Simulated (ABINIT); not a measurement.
## Calcium: vibrational entropy S against temperature, fitted and tested on a withheld row

System: Calcium, 1 Ca in the cell, space group Fm-3m. Cell as run: a = 3.909, b = 3.909, c = 3.909 Å, angles 60.0, 60.0, 60.0°, 1 atoms. From the study “Calcium (Fm-3m): phonons and their coupling to the electrons”.

Method: DFT PBE, scalar-relativistic, plane waves, PseudoDojo norm-conserving pseudopotentials (ABINIT 10.8.3). Settings shared by all rows: cutoff 28 Ha, 8×8×8 k-mesh, nonlocal form Legendre, Gaussian occupations, smearing width 0.01 Ha, 4×4×4 q-mesh, DOS mesh 14×14×14. These meshes don't fix the electron-phonon coupling of Calcium (Fm-3m): λ on the q mesh runs from 0.089 to 0.14 with the way of summing, weak coupling throughout. The base run prints -0.37 GPa, mostly the error of a finite basis; the relaxation, with a smoothed and higher cutoff, had brought the cell to rest. These are harmonic frequencies at zero temperature: anharmonic shifts and linewidths and thermal expansion are left out.

Harmonic thermodynamic functions per atom, summed over the density of states scaled to three modes an atom; melting is ignored.

Results; the value marked ? is withheld:

```csv
temperature (K),vibrational entropy S (J/mol-atom/K)
0,0.00
50,5.76
100,17.02
200,32.37
300,42.10
400,49.14
500,54.64
600,?
700,62.98
800,66.29
900,69.22
1000,71.84
```

**Question.** Choose a law, fit it, and give the withheld vibrational entropy S (temperature = 600 K).

**Law.** At high temperature the harmonic entropy is S = 3R [ln(T/θ₀) + 1] + b/T², with kθ₀ the geometric mean of ħω, so S − 3R ln T is a straight line in 1/T² (3R = 24.943 J/(mol K), T in K). Only rows from 300 K up are used. In symbols, S − 3R ln T = c0 + c1 (10⁴/T²), with vibrational entropy S in J/mol-atom/K.

**Fit.** Least squares on 7 rows: the means are 0.0388556 for 10⁴/T² and -100.378 for S − 3R ln T; the sums about the means are Sxx = 0.00819644 and Sxy = 0.0235564. So c1 = Sxy/Sxx = 2.874 and c0 = -100.378 − c1 × 0.0388556 = -100.489.

```csv
temperature (K),10⁴/T²,S − 3R ln T,computed,fit,computed − fit
300,0.11111,-100.1717,42.10,42.102,-0.002
400,0.0625,-100.3075,49.14,49.138,0.002
500,0.04,-100.3735,54.64,54.639,0.001
700,0.020408,-100.4262,62.98,62.976,0.004
800,0.015625,-100.4469,66.29,66.293,-0.003
900,0.012346,-100.4549,69.22,69.221,-0.001
1000,0.01,-100.4629,71.84,71.843,-0.003
```

The intercept is 3R (1 − ln θ₀), so θ₀ = exp(1 − c0/3R) = 153 K, or 106 cm⁻¹.

**Prediction.** At temperature = 600 K, 10⁴/T² = 0.027778, the fit gives S − 3R ln T = -100.4092, so the law predicts 59.152 J/mol-atom/K. The computed value is 59.15 J/mol-atom/K, within one unit of its last digit of the prediction. The row lies between fitted rows, so this is an interpolation.

Wall times in the study that this comes from, which may hold more runs than are used here (ABINIT, PBE, Ca, 1 atom, k-mesh 8×8×8, cutoff 28 Ha), on shared hosts:

| run | q-mesh | hardware | wall time |
| --- | --- | --- | --- |
| single point | – | 8 MPI ranks of Arm Neoverse V1 | 4.8 s |
| phonons by linear response | 4×4×4 | 8 MPI ranks of Arm Neoverse V1 | 8.6 min |
| phonon density of states | 4×4×4 | 1 thread of Arm Neoverse V1 | 0.55 s |

Each time is that of one step. Some steps read the files of earlier runs, which need not all be listed here.

[Host names and launcher messages were left out of these logs when they were recorded.]

[Logs are printed without paths, hosts, clocks, repeated set-up lines and the standing remarks that a program may print on its own settings, such as how far it seeks lower states.]

[Hosts, paths, dates, database ids (printed as entryN), source tags and the programs' standing remarks are cut or masked in the printed files.]
